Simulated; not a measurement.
# Angle-resolved view of monolayer Zn2In2S5, part 2 of 4

How far below the vacuum do the levels of monolayer Zn2In2S5 lie, and where along the normal do they sit?

DFT, r2SCAN, plane-wave PAW, default files, scalar-relativistic (the session's first sound run).

So far. Step 2 (The crystal that the slab is cut from): The DOS rests on a finite mesh, so a small value at the Fermi level is uncertain. At the Fermi level the DOS is 0.83 states/eV a cell, and on the broadened curves S 3p holds 77 % of the total there.

## (3) Relaxing the atoms

System of this step: Zn2In2S5. The cell holds 9 atoms: 5 S, 2 In and 2 Zn. Cell: a = 3.850 Å, b = 3.850 Å, c = 27.431 Å, α = 90.0°, β = 90.0°, γ = 120.0°. It derives from Zn2In2S5. How the cell was made: sheets cut from a layered crystal; 1 sheet. Regions: L1, 1 atom (1 S); L2, 1 atom (1 In); L3, 1 atom (1 S); mid, 1 atom (1 S); rest, 5 atoms (2 Zn, 1 In and 2 S). Vacuum lies along c.

The cut or typed positions aren't at rest, and spectra shift with geometry, so the relaxation comes first. A dipole correction cancels the field between unlike faces. A dispersion term is on.

Input file input.yaml:

```yaml
crystal:
  lattice:
    - [3.85, 0.0, 0.0]
    - [-1.925, 3.334197805, 0.0]
    - [0.0, 0.0, 27.4312066666]
  atoms:
    - { symbol: S, position: [0.0, 0.0, 0.726588768] }
    - { symbol: In, position: [0.333333333, 0.666666667, 0.693977978] }
    - { symbol: S, position: [0.333333333, 0.666666667, 0.604579432] }
    - { symbol: Zn, position: [0.0, 0.0, 0.581526976] }
    - { symbol: S, position: [0.0, 0.0, 0.493815195] }
    - { symbol: In, position: [0.666666667, 0.333333333, 0.443774499] }
    - { symbol: S, position: [0.333333333, 0.666666667, 0.395420568] }
    - { symbol: Zn, position: [0.333333333, 0.666666667, 0.306022022] }
    - { symbol: S, position: [0.666666667, 0.333333333, 0.273411232] }
kpoints:
  mp_grid: { grid: [6, 6, 1] }
scf:
  occupations: { method: fermi_dirac, width: 0.02 }
  n_extra_bands: 9
hamiltonian:
  xc: r2scan
  pseudopotentials: { kind: paw }
  dispersion: d3bj
output:
  forces: true
  write_potential: true
  volumetric_format: []
efield:
  axis: 3
  dipole_correction: true
relax:
  f_tol: 0.03
  max_steps: 45
```

Launch:

```
> dft run input.yaml --threads 4 --pin off --max-ram 8192MiB --backend cpu --events-out ev --progress --plain --runs-dir out
```

Numbers of over 12 decimals in the logs are rounded to 6 here.

Output:

```text
Warning: the engine holds no damping parameters fitted to this dispersion correction and functional, so the run takes those fitted to r2scan beside the three-body term, which d3bj leaves out (hamiltonian.dispersion, under Limitations)
[...]
Crystal: 9 atoms, lattice volume = 352.125 Å³
Basis set: ecut = 500 eV, 8807 PW (Γ), exchange–correlation on 120×120×864 points (64 copies of the dense FFT grid, shifted against one another)
Bands: 49, of which v1, the nominal top of the filled ones, is band 40 counted from 1 (39 counted from 0)
Symmetry: 6 space group operations
[...]
k-points: 7 of 36 (time reversal used)
[...]
SCF iter   1: F=—  HF=-22411.269205 eV  |F-HF|=—  |Δ(HF+E_count)|=         —  Δρ=1.05e-2  dr2=3.54e0  dr2_τ=4.55e-2  ethr=1.77e-3  p=0.233 e·Å  D=1.20e-1 V/Å  ΔV_dip=-3.29 eV  dr2_dipole=2.84e0  V_vac-E_F(+/−)=3.70/6.98 eV  ⟨swp⟩=11.4  Hψ=1828  notcnv=0  defer=2
efield: sawtooth ramp at fractional position 0.9500 (placed from the atoms, in the widest stretch of the axis that holds none; the zero of the levels goes with the place), width 0.1000; the density the first Hamiltonian is built on has a dipole p = 0.233 e·Å; the dipole correction subtracts the counter field D = 1.20e-1 V/Å, which shifts the + side's vacuum level by -3.29 eV against the − side's; the planar-averaged density in the ramp window peaks in size at 4.0e-5 e/Å³
[...]
SCF iter   2: F=—  HF=-22416.044861 eV  |F-HF|=—  |Δ(HF+E_count)|=    4.78e0  Δρ=5.35e-2  dr2=4.22e2  dr2_τ=5.58e-1  ethr=1.77e-3  p=0.535 e·Å  D=2.75e-1 V/Å  ΔV_dip=-7.54 eV  dr2_dipole=3.51e2  V_vac-E_F(+/−)=1.23/8.77 eV  ⟨swp⟩=3.6  Hψ=656  notcnv=0  defer=21  recentre
[...]
SCF iter  16: F=-22411.067798 eV  HF=-22411.067798 eV  |F-HF|=2.83e-7  |Δ(HF+E_count)|=   6.87e-6  Δρ=9.46e-6  dr2=6.27e-7  dr2_τ=4.01e-8  ethr=2.81e-8  p=0.306 e·Å  D=1.57e-1 V/Å  ΔV_dip=-4.31 eV  dr2_dipole=1.11e-8  V_vac-E_F(+/−)=3.12/7.43 eV  ⟨swp⟩=11.1  Hψ=3161  notcnv=0
SCF 1 converged in 16 iterations: F = -22411.067798 eV  dr2 = 6.27e-7
[...]
relax step   1: F+E_penalty+E_count = -22411.06779757 eV  Δ(F+E_penalty+E_count) = +0.000e0 eV  max|allowed force component| = 1.777e0 eV/Å  Δτ_max = 0.0000 Å  (16 SCF iters, dr2 threshold 2.25e-5 eV, accepted)
[...]
iter 1 solved again at ethr=7.18e-4 eV; its pass at ethr=3.10e-3 eV (dr2=5.75e-1 eV) is discarded
SCF iter   1: F=—  HF=-22411.289901 eV  |F-HF|=—  |Δ(HF+E_count)|=         —  Δρ=6.18e-3  dr2=5.74e-1  dr2_τ=5.34e-1  ethr=7.18e-4  p=0.306 e·Å  D=1.57e-1 V/Å  ΔV_dip=-4.31 eV  dr2_dipole=4.16e-1  V_vac-E_F(+/−)=3.25/7.56 eV  ⟨swp⟩=1.0  Hψ=1468  notcnv=0  defer=13
efield: sawtooth ramp at fractional position 0.9500 (handed on by an earlier solve), width 0.1000; the density the first Hamiltonian is built on has a dipole p = 0.306 e·Å; the dipole correction subtracts the counter field D = 1.57e-1 V/Å, which shifts the + side's vacuum level by -4.31 eV against the − side's; the planar-averaged density in the ramp window peaks in size at 1.4e-6 e/Å³
[...]
SCF iter   2: F=—  HF=-22411.554427 eV  |F-HF|=—  |Δ(HF+E_count)|=   2.65e-1  Δρ=4.44e-3  dr2=4.12e-1  dr2_τ=5.61e-3  ethr=7.18e-4  p=0.288 e·Å  D=1.48e-1 V/Å  ΔV_dip=-4.06 eV  dr2_dipole=2.37e-1  V_vac-E_F(+/−)=3.36/7.42 eV  ⟨swp⟩=3.1  Hψ=642  notcnv=0  defer=13
[...]
SCF iter  10: F=-22411.519312 eV  HF=-22411.519353 eV  |F-HF|=4.14e-5  |Δ(HF+E_count)|=   1.70e-6  Δρ=3.89e-5  dr2=3.00e-5  dr2_τ=2.04e-7  ethr=1.25e-7  p=0.287 e·Å  D=1.48e-1 V/Å  ΔV_dip=-4.05 eV  dr2_dipole=1.38e-5  V_vac-E_F(+/−)=3.38/7.43 eV  ⟨swp⟩=11.6  Hψ=3340  notcnv=0
SCF 2 converged in 10 iterations: F = -22411.519312 eV  dr2 = 3.00e-5
relax step   2: F+E_penalty+E_count = -22411.51931183 eV  Δ(F+E_penalty+E_count) = -4.515e-1 eV  max|allowed force component| = 1.017e0 eV/Å  Δτ_max = 0.1947 Å  (10 SCF iters, dr2 threshold 1.00e-4 eV, accepted)
[...]
SCF iter   8: F=-22411.656280 eV  HF=-22411.656332 eV  |F-HF|=5.23e-5  |Δ(HF+E_count)|=   2.47e-5  Δρ=7.47e-5  dr2=5.66e-5  dr2_τ=7.43e-7  ethr=8.08e-8  p=0.266 e·Å  D=1.37e-1 V/Å  ΔV_dip=-3.75 eV  dr2_dipole=2.31e-6  V_vac-E_F(+/−)=3.61/7.36 eV  ⟨swp⟩=11.7  Hψ=3621  notcnv=0
SCF 3 converged in 8 iterations: F = -22411.656280 eV  dr2 = 5.66e-5
relax step   3: F+E_penalty+E_count = -22411.65627996 eV  Δ(F+E_penalty+E_count) = -1.370e-1 eV  max|allowed force component| = 3.189e-1 eV/Å  Δτ_max = 0.1683 Å  (8 SCF iters, dr2 threshold 6.47e-5 eV, accepted)
[...]
relax step   4: F+E_penalty+E_count = -22411.69141240 eV  Δ(F+E_penalty+E_count) = -3.513e-2 eV  max|allowed force component| = 2.088e-1 eV/Å  Δτ_max = 0.0956 Å  (9 SCF iters, dr2 threshold 1.00e-5 eV, accepted)
[...]
relax step   5: F+E_penalty+E_count = -22411.69790651 eV  Δ(F+E_penalty+E_count) = -6.494e-3 eV  max|allowed force component| = 2.160e-1 eV/Å  Δτ_max = 0.0493 Å  (8 SCF iters, dr2 threshold 4.29e-6 eV, accepted)
[...]
relax step   6: F+E_penalty+E_count = -22411.70159199 eV  Δ(F+E_penalty+E_count) = -3.685e-3 eV  max|allowed force component| = 5.937e-2 eV/Å  Δτ_max = 0.0186 Å  (7 SCF iters, dr2 threshold 2.00e-5 eV, accepted)
SCF iter   1: F=—  HF=-22411.701687 eV  |F-HF|=—  |Δ(HF+E_count)|=         —  Δρ=2.35e-4  dr2=9.78e-4  dr2_τ=7.06e-4  ethr=1.41e-5  p=0.271 e·Å  D=1.39e-1 V/Å  ΔV_dip=-3.83 eV  dr2_dipole=2.64e-4  V_vac-E_F(+/−)=3.39/7.21 eV  ⟨swp⟩=3.0  Hψ=717  notcnv=0  defer=20
[...]
SCF iter   9: F=-22411.701876 eV  HF=-22411.701876 eV  |F-HF|=2.21e-9  |Δ(HF+E_count)|=   1.06e-8  Δρ=1.08e-6  dr2=8.21e-9  dr2_τ=1.41e-10  ethr=1.25e-10  p=0.273 e·Å  D=1.40e-1 V/Å  ΔV_dip=-3.85 eV  dr2_dipole=8.81e-12  V_vac-E_F(+/−)=3.39/7.24 eV  ⟨swp⟩=9.9  Hψ=2602  notcnv=0
SCF 7 converged in 9 iterations: F = -22411.701876 eV  dr2 = 8.21e-9
relax step   7: F+E_penalty+E_count = -22411.70187638 eV  Δ(F+E_penalty+E_count) = -2.844e-4 eV  max|allowed force component| = 2.326e-2 eV/Å  Δτ_max = 0.0095 Å  (9 SCF iters, accepted)
NSCF: frozen V_eff on 7 k-points
the band table was solved once a step of the walk had ended and its energy, with any forces and stress, was formed, with the checks that follow a solve (1851 applications of the Hamiltonian). They found nothing against the state; the energy, forces and stress were not computed again (output.eigenvalues in the input reference)
[...]
SCF iter   1: F=—  HF=-22411.701876 eV  |F-HF|=—  |Δ(HF+E_count)|=         —  Δρ=1.08e-6  dr2=8.21e-9  dr2_τ=1.41e-10  ethr=1.03e-11  p=0.273 e·Å  D=1.40e-1 V/Å  ΔV_dip=-3.85 eV  dr2_dipole=8.92e-12  V_vac-E_F(+/−)=3.39/7.24 eV  ⟨swp⟩=1.0  Hψ=1002  notcnv=0
efield: sawtooth ramp at fractional position 0.9500 (kept from the solve that this one continues, or follows in the run), width 0.1000; the density the first Hamiltonian is built on has a dipole p = 0.273 e·Å; the dipole correction subtracts the counter field D = 1.40e-1 V/Å, which shifts the + side's vacuum level by -3.85 eV against the − side's; the planar-averaged density in the ramp window peaks in size at 3.0e-6 e/Å³
[...]
SCF iter   2: F=-22411.701876 eV  HF=-22411.701876 eV  |F-HF|=8.40e-9  |Δ(HF+E_count)|=   3.74e-9  Δρ=9.30e-7  dr2=6.70e-9  dr2_τ=7.09e-11  ethr=1.03e-11  p=0.273 e·Å  D=1.40e-1 V/Å  ΔV_dip=-3.85 eV  dr2_dipole=2.35e-9  V_vac-E_F(+/−)=3.39/7.24 eV  ⟨swp⟩=9.3  Hψ=2392  notcnv=0
SCF 8 converged in 2 iterations: F = -22411.701876 eV  dr2 = 6.70e-9
[...]
WARN: The output density's exchange-correlation potential varies sharply where the density is thin. Do not read a vacuum level from v_tot or v_xc, or from such a field of the output density. On a cell that repeats whose density bears no net charge and no dipole along the vacuum's axis use v_es (v_loc + v_h of the components); under efield.dipole_correction with no amplitude use v_es + v_field, which holds any externa [...]
SCF converged after 2 iterations
Free energy (F): -22411.701876 eV
[...]
Internal energy: -22411.696185 eV  (E = F + TS)
E sigma→0 (E₀):  -22411.699030 eV
Entropy (-TS):   -0.005692 eV (-0.632 meV/atom)
Fermi energy:    1.682756 eV
Dipole field:    D = 0.140285 V/Å  (p = 0.272991 e·Å, saw-weighted, corrected)
Work function:   Φ+ = 3.3892 eV   Φ− = 7.2374 eV
Levels:          The Fermi level and band energies are counted from a zero that moves with the ramp; work functions are not
[...]
--- Forces (eV/Å), atoms counted from 1 ---
  atom   1  S      0.00000000    -0.00000000    -0.00111139
  atom   2  In     0.00000000     0.00000000     0.01750549
  atom   3  S      0.00000000     0.00000000    -0.02325354
  atom   4  Zn     0.00000000    -0.00000000     0.01665312
  atom   5  S     -0.00000000     0.00000000    -0.00976149
  atom   6  In     0.00000000     0.00000000     0.00034377
  atom   7  S     -0.00000000    -0.00000000     0.00394627
  atom   8  Zn     0.00000000    -0.00000000    -0.00873932
  atom   9  S      0.00000000     0.00000000     0.00441641
  max |Σ_I F_I| component: 6.84e-7 eV/Å
--- Band table (eV; the first three rows and the last of 7) ---
  k-point 0: bands = [... 36 lower, 0.3861, 0.7320, 1.1736, 2.0111, 2.0111, 2.5696, 4.0161, 4.6856, ... 5 higher]
  k-point 1: bands = [... 36 lower, 0.4657, 0.7374, 1.2829, 1.6182, 1.7094, 3.4142, 4.0258, 4.5409, ... 5 higher]
  k-point 2: bands = [... 36 lower, -0.3244, 0.3581, 0.9613, 1.4755, 1.9408, 2.5888, 3.8052, 4.1489, ... 5 higher]
  k-point 6: bands = [... 36 lower, -1.1572, -0.5448, 0.0875, 1.6033, 2.5764, 2.7957, 4.3940, 4.4014, ... 5 higher]
--- Relaxed structure (7 steps of the walk, 7 accepted, 0 SCFs on fresh bases) ---
  F+E_penalty+E_count = -22411.70187638 eV   max|allowed force component| = 2.326e-2 eV/Å
  atoms:
    - { symbol: S, position: [8.223874266056489e-18, -1.3706457079936534e-17, 0.738573] }
    - { symbol: In, position: [0.333333, 0.666667, 0.697324] }
    - { symbol: S, position: [0.333333, 0.666667, 0.608110] }
    - { symbol: Zn, position: [8.223874266056494e-18, -1.3706457079936523e-17, 0.574315] }
    - { symbol: S, position: [8.223874266056498e-18, -1.3706457079936515e-17, 0.494584] }
    - { symbol: In, position: [0.666667, 0.333333, 0.438030] }
    - { symbol: S, position: [0.333333, 0.666667, 0.392399] }
    - { symbol: Zn, position: [0.333333, 0.666667, 0.296475] }
    - { symbol: S, position: [0.666667, 0.333333, 0.279307] }
```

Wall time 58 s (4 threads of Arm Neoverse V2, shared host); peak memory 1.4 GiB; 3.8 min of CPU time.

The steps of the relaxation:

```csv
step,energy less that of the first step (eV),largest force component (eV/Å)
1,0.0000,1.7768
2,-0.4515,1.0172
3,-0.5885,0.3189
4,-0.6236,0.2088
5,-0.6301,0.2160
6,-0.6338,0.0594
7,-0.6341,0.0233
```

Forces are held to the 6 operations that the run works with; a distortion that breaks them can't arise in this run.

The atoms that moved most (Å):

```csv
atom,dx,dy,dz,length
S1,0.000,0.000,0.329,0.329
Zn8,0.000,0.000,-0.262,0.262
Zn4,0.000,0.000,-0.198,0.198
S9,0.000,0.000,0.162,0.162
In6,0.000,0.000,-0.158,0.158
S3,0.000,0.000,0.097,0.097
In2,0.000,0.000,0.092,0.092
S7,0.000,0.000,-0.083,0.083
```

Final coordinates:

```cif
data_structure
_symmetry_space_group_name_H-M 'P 1'
_symmetry_Int_Tables_number 1
_cell_length_a 3.8500
_cell_length_b 3.8500
_cell_length_c 27.4312
_cell_angle_alpha 90.000
_cell_angle_beta 90.000
_cell_angle_gamma 120.000
_cell_volume 352.13
loop_
_atom_site_label
_atom_site_type_symbol
_atom_site_fract_x
_atom_site_fract_y
_atom_site_fract_z
_atom_site_occupancy
S1 S 0.00000 0.00000 0.73857 1
In2 In 0.33333 0.66667 0.69732 1
S3 S 0.33333 0.66667 0.60811 1
Zn4 Zn 0.00000 0.00000 0.57432 1
S5 S 0.00000 0.00000 0.49458 1
In6 In 0.66667 0.33333 0.43803 1
S7 S 0.33333 0.66667 0.39240 1
Zn8 Zn 0.33333 0.66667 0.29648 1
S9 S 0.66667 0.33333 0.27931 1
```

This step gave:

* free energy: -22411.7019 eV
* energy at zero smearing: -22411.6990 eV
* smearing term TS: 0.005692 eV
* Fermi energy: 1.683 eV
* work function, upper face: 3.389 eV
* work function, lower face: 7.238 eV

The relaxation ends 70 meV an atom lower, with a largest force component of 0.023 eV/Å.

## (4) Bands by layer

The main run: bands along the zone's path, the projected DOS and the planar potential.

Input file input.yaml:

```yaml
crystal:
  lattice:
    - [3.8500000002, 0.0, 0.0]
    - [-1.9250000001, 3.3341978048, 0.0]
    - [0.0, 0.0, 27.4312066666]
  atoms:
    - { symbol: S, position: [0.0, 0.0, 0.7385726715] }
    - { symbol: In, position: [0.3333333333, 0.6666666667, 0.6973243116] }
    - { symbol: S, position: [0.3333333333, 0.6666666667, 0.6081096742] }
    - { symbol: Zn, position: [0.0, 0.0, 0.5743150377] }
    - { symbol: S, position: [0.0, 0.0, 0.4945837192] }
    - { symbol: In, position: [0.6666666667, 0.3333333333, 0.438029567] }
    - { symbol: S, position: [0.3333333333, 0.6666666667, 0.3923994284] }
    - { symbol: Zn, position: [0.3333333333, 0.6666666667, 0.2964751017] }
    - { symbol: S, position: [0.6666666667, 0.3333333333, 0.2793071587] }
kpoints:
  mp_grid: { grid: [12, 12, 1] }
scf:
  occupations: { method: fermi_dirac, width: 0.02 }
  n_extra_bands: 9
hamiltonian:
  xc: r2scan
  pseudopotentials: { kind: paw }
output:
  forces: true
  write_potential: true
  volumetric_format: []
  efg: { contact_densities: true }
  dos:
    projected: true
    de: 0.05
    e_range: [-30, 12]
    method: { smearing: { sigma: 0.12, scheme: gaussian } }
  eigenstates:
    kpoints:
      - [0.33333333, 0.33333333, 0.0]
      - [0.31666667, 0.31666667, 0.0]
      - [0.3, 0.3, 0.0]
      - [0.28333333, 0.28333333, 0.0]
      - [0.26666667, 0.26666667, 0.0]
      - [0.25, 0.25, 0.0]
      # [... 40 more points ...]
      - [0.36666667, 0.26666667, 0.0]
      - [0.35, 0.3, 0.0]
    e_range: [-8.0, 6.0]
    unfold:
      supercell_matrix: [[1, 0, 0], [0, 1, 0], [0, 0, 1]]
      layers:
        axis: 3
        edges: [0.127592, 0.350721, 0.461345, 0.538655, 0.649279, 0.872408]
efield:
  axis: 3
  dipole_correction: true
```

Output:

```text
[...]
Crystal: 9 atoms, lattice volume = 352.125 Å³
Basis set: ecut = 500 eV, 8807 PW (Γ), exchange–correlation on 120×120×864 points (64 copies of the dense FFT grid, shifted against one another)
Bands: 49, of which v1, the nominal top of the filled ones, is band 40 counted from 1 (39 counted from 0)
Symmetry: 6 space group operations
[...]
k-points: 19 of 144 (time reversal used)
[...]
SCF iter   1: F=—  HF=-22410.815464 eV  |F-HF|=—  |Δ(HF+E_count)|=         —  Δρ=9.69e-3  dr2=2.11e0  dr2_τ=4.37e-2  ethr=1.77e-3  p=0.150 e·Å  D=7.73e-2 V/Å  ΔV_dip=-2.12 eV  dr2_dipole=1.60e0  V_vac-E_F(+/−)=4.44/6.57 eV  ⟨swp⟩=10.0  Hψ=4668  notcnv=0  defer=4
[...]
SCF iter  19: F=-22410.615029 eV  HF=-22410.615029 eV  |F-HF|=7.78e-9  |Δ(HF+E_count)|=   1.38e-8  Δρ=1.88e-6  dr2=1.61e-8  dr2_τ=3.74e-10  ethr=1.25e-10  p=0.267 e·Å  D=1.37e-1 V/Å  ΔV_dip=-3.77 eV  dr2_dipole=2.66e-10  V_vac-E_F(+/−)=3.47/7.24 eV  ⟨swp⟩=21.7  Hψ=9009  notcnv=0
SCF 1 converged in 19 iterations: F = -22410.615029 eV  dr2 = 1.61e-8
[...]
SCF converged after 19 iterations
Free energy (F): -22410.615029 eV
[...]
Internal energy: -22410.612421 eV  (E = F + TS)
E sigma→0 (E₀):  -22410.613725 eV
Entropy (-TS):   -0.002608 eV (-0.290 meV/atom)
Fermi energy:    1.680497 eV
Dipole field:    D = 0.137362 V/Å  (p = 0.267302 e·Å, saw-weighted, corrected)
Work function:   Φ+ = 3.4686 eV   Φ− = 7.2366 eV
[...]
--- Forces (eV/Å), atoms counted from 1 ---
  atom   1  S      0.00000000    -0.00000000     0.00812081
  atom   2  In     0.00000000     0.00000000     0.07446206
  atom   3  S      0.00000000     0.00000000    -0.01400971
  atom   4  Zn     0.00000000    -0.00000000     0.03446664
  atom   5  S      0.00000000     0.00000000    -0.02734055
  atom   6  In     0.00000000     0.00000000     0.00750503
  atom   7  S     -0.00000000    -0.00000000    -0.01591533
  atom   8  Zn     0.00000000    -0.00000000    -0.01432897
  atom   9  S      0.00000000     0.00000000    -0.05295355
  max |Σ_I F_I| component: 6.42e-6 eV/Å
[...]
atom   1  S  V_zz =    -5.103962   η = 0.0000   by run symmetry: allowed
            electrostatic potential = -1625.140275 V   contact ρ = 19740.919631 e/Å³
  atom   2  In V_zz =    -6.877094   η = 0.0000   by run symmetry: allowed
            electrostatic potential = -7928.070653 V   contact ρ = 1132259.218724 e/Å³
  atom   3  S  V_zz =    +7.429302   η = 0.0000   by run symmetry: allowed
            electrostatic potential = -1625.314090 V   contact ρ = 19737.445452 e/Å³
  atom   4  Zn V_zz =    -6.620704   η = 0.0000   by run symmetry: allowed
            electrostatic potential = -3935.638455 V   contact ρ = 166450.919714 e/Å³
  atom   5  S  V_zz =    +7.265777   η = 0.0000   by run symmetry: allowed
            electrostatic potential = -1627.451837 V   contact ρ = 19737.623986 e/Å³
  atom   6  In V_zz =    +5.184506   η = 0.0000   by run symmetry: allowed
            electrostatic potential = -7930.386303 V   contact ρ = 1132228.681662 e/Å³
  atom   7  S  V_zz =    -2.822550   η = 0.0000   by run symmetry: allowed
            electrostatic potential = -1627.790275 V   contact ρ = 19739.109916 e/Å³
  atom   8  Zn V_zz =    +8.148886   η = 0.0000   by run symmetry: allowed
            electrostatic potential = -3938.266415 V   contact ρ = 166451.419846 e/Å³
  atom   9  S  V_zz =   -11.224333   η = 0.0000   by run symmetry: allowed
            electrostatic potential = -1628.924384 V   contact ρ = 19736.033894 e/Å³
--- Band table (eV; the first three rows and the last of 19) ---
  k-point 0: bands = [... 36 lower, 0.4117, 0.7687, 1.2030, 1.9927, 1.9927, 2.6164, 4.0431, 4.7414, ... 5 higher]
  k-point 1: bands = [... 36 lower, 0.4651, 1.0438, 1.3647, 1.5810, 1.8822, 2.9481, 4.2403, 4.6458, ... 5 higher]
  k-point 2: bands = [... 36 lower, 0.4930, 0.7217, 1.2854, 1.6005, 1.7702, 3.4649, 4.0814, 4.5744, ... 5 higher]
  k-point 18: bands = [... 36 lower, -1.1567, -0.5327, 0.1063, 1.5945, 2.6364, 2.8536, 4.4272, 4.4530, ... 5 higher]
```

Run time: 68 s. Hardware: 4 threads; peak memory 1.8 GiB.

This step gave:

| Item | Value |
| --- | --- |
| free energy | -22410.6150 eV |
| energy at zero smearing | -22410.6137 eV |
| smearing term TS | 0.002608 eV |
| Fermi energy | 1.680 eV |
| share of occupied states in no projected shell | 0.0064 of the occupied states in the window |
| DOS at the Fermi level | 3.822 states/eV/cell |
| work function, upper face | 3.468 eV |
| work function, lower face | 7.237 eV |

A(k,E), total over k along the path and E. Zero: Fermi level.

Ten even steps from '0' (0.30 eV⁻¹) to '9' (7.85 eV⁻¹), each cell a mean:
```
011111123333334443211111111210
000122222235554211111111123100
322212221222112222110000111123
000111122101110111122211111100
000111100100000111000111100000
221100000011111000110000001122
011111110001210000011111121110
111111012333233322112222211111
000000122342223323221111100000
000001111113332221112222100000
111222233334543212111112222111
112223311231012331111111111211
112221113311111223321100001211
221111232123432221132222211122
222223322222222223322211122222
223333223344444432233333333322
433332333221001223333444444444
776555545433333454444556666677
778998876665555667777777778777
333223322222222222333222222333
221110000000000000001111111122
000000011100000111000000000000
```
Columns: k along the path (Å⁻¹) from 0 to 2.57; rows upwards: E (eV) from -7.7 to 4.10.

(Continued in part 3 of 4.)

[Logs are printed without paths, hosts, clocks, repeated set-up lines and the standing remarks that a program may print on its own settings, such as how far it seeks lower states.]

[Hosts, paths, dates, database ids (printed as entryN), source tags and the programs' standing remarks are cut or masked in the printed files.]

[Maps of the electrostatic potential energy from the program leave out the sawtooth potential of an applied field or a dipole correction, so their vacuum need not be flat; work functions include it.]
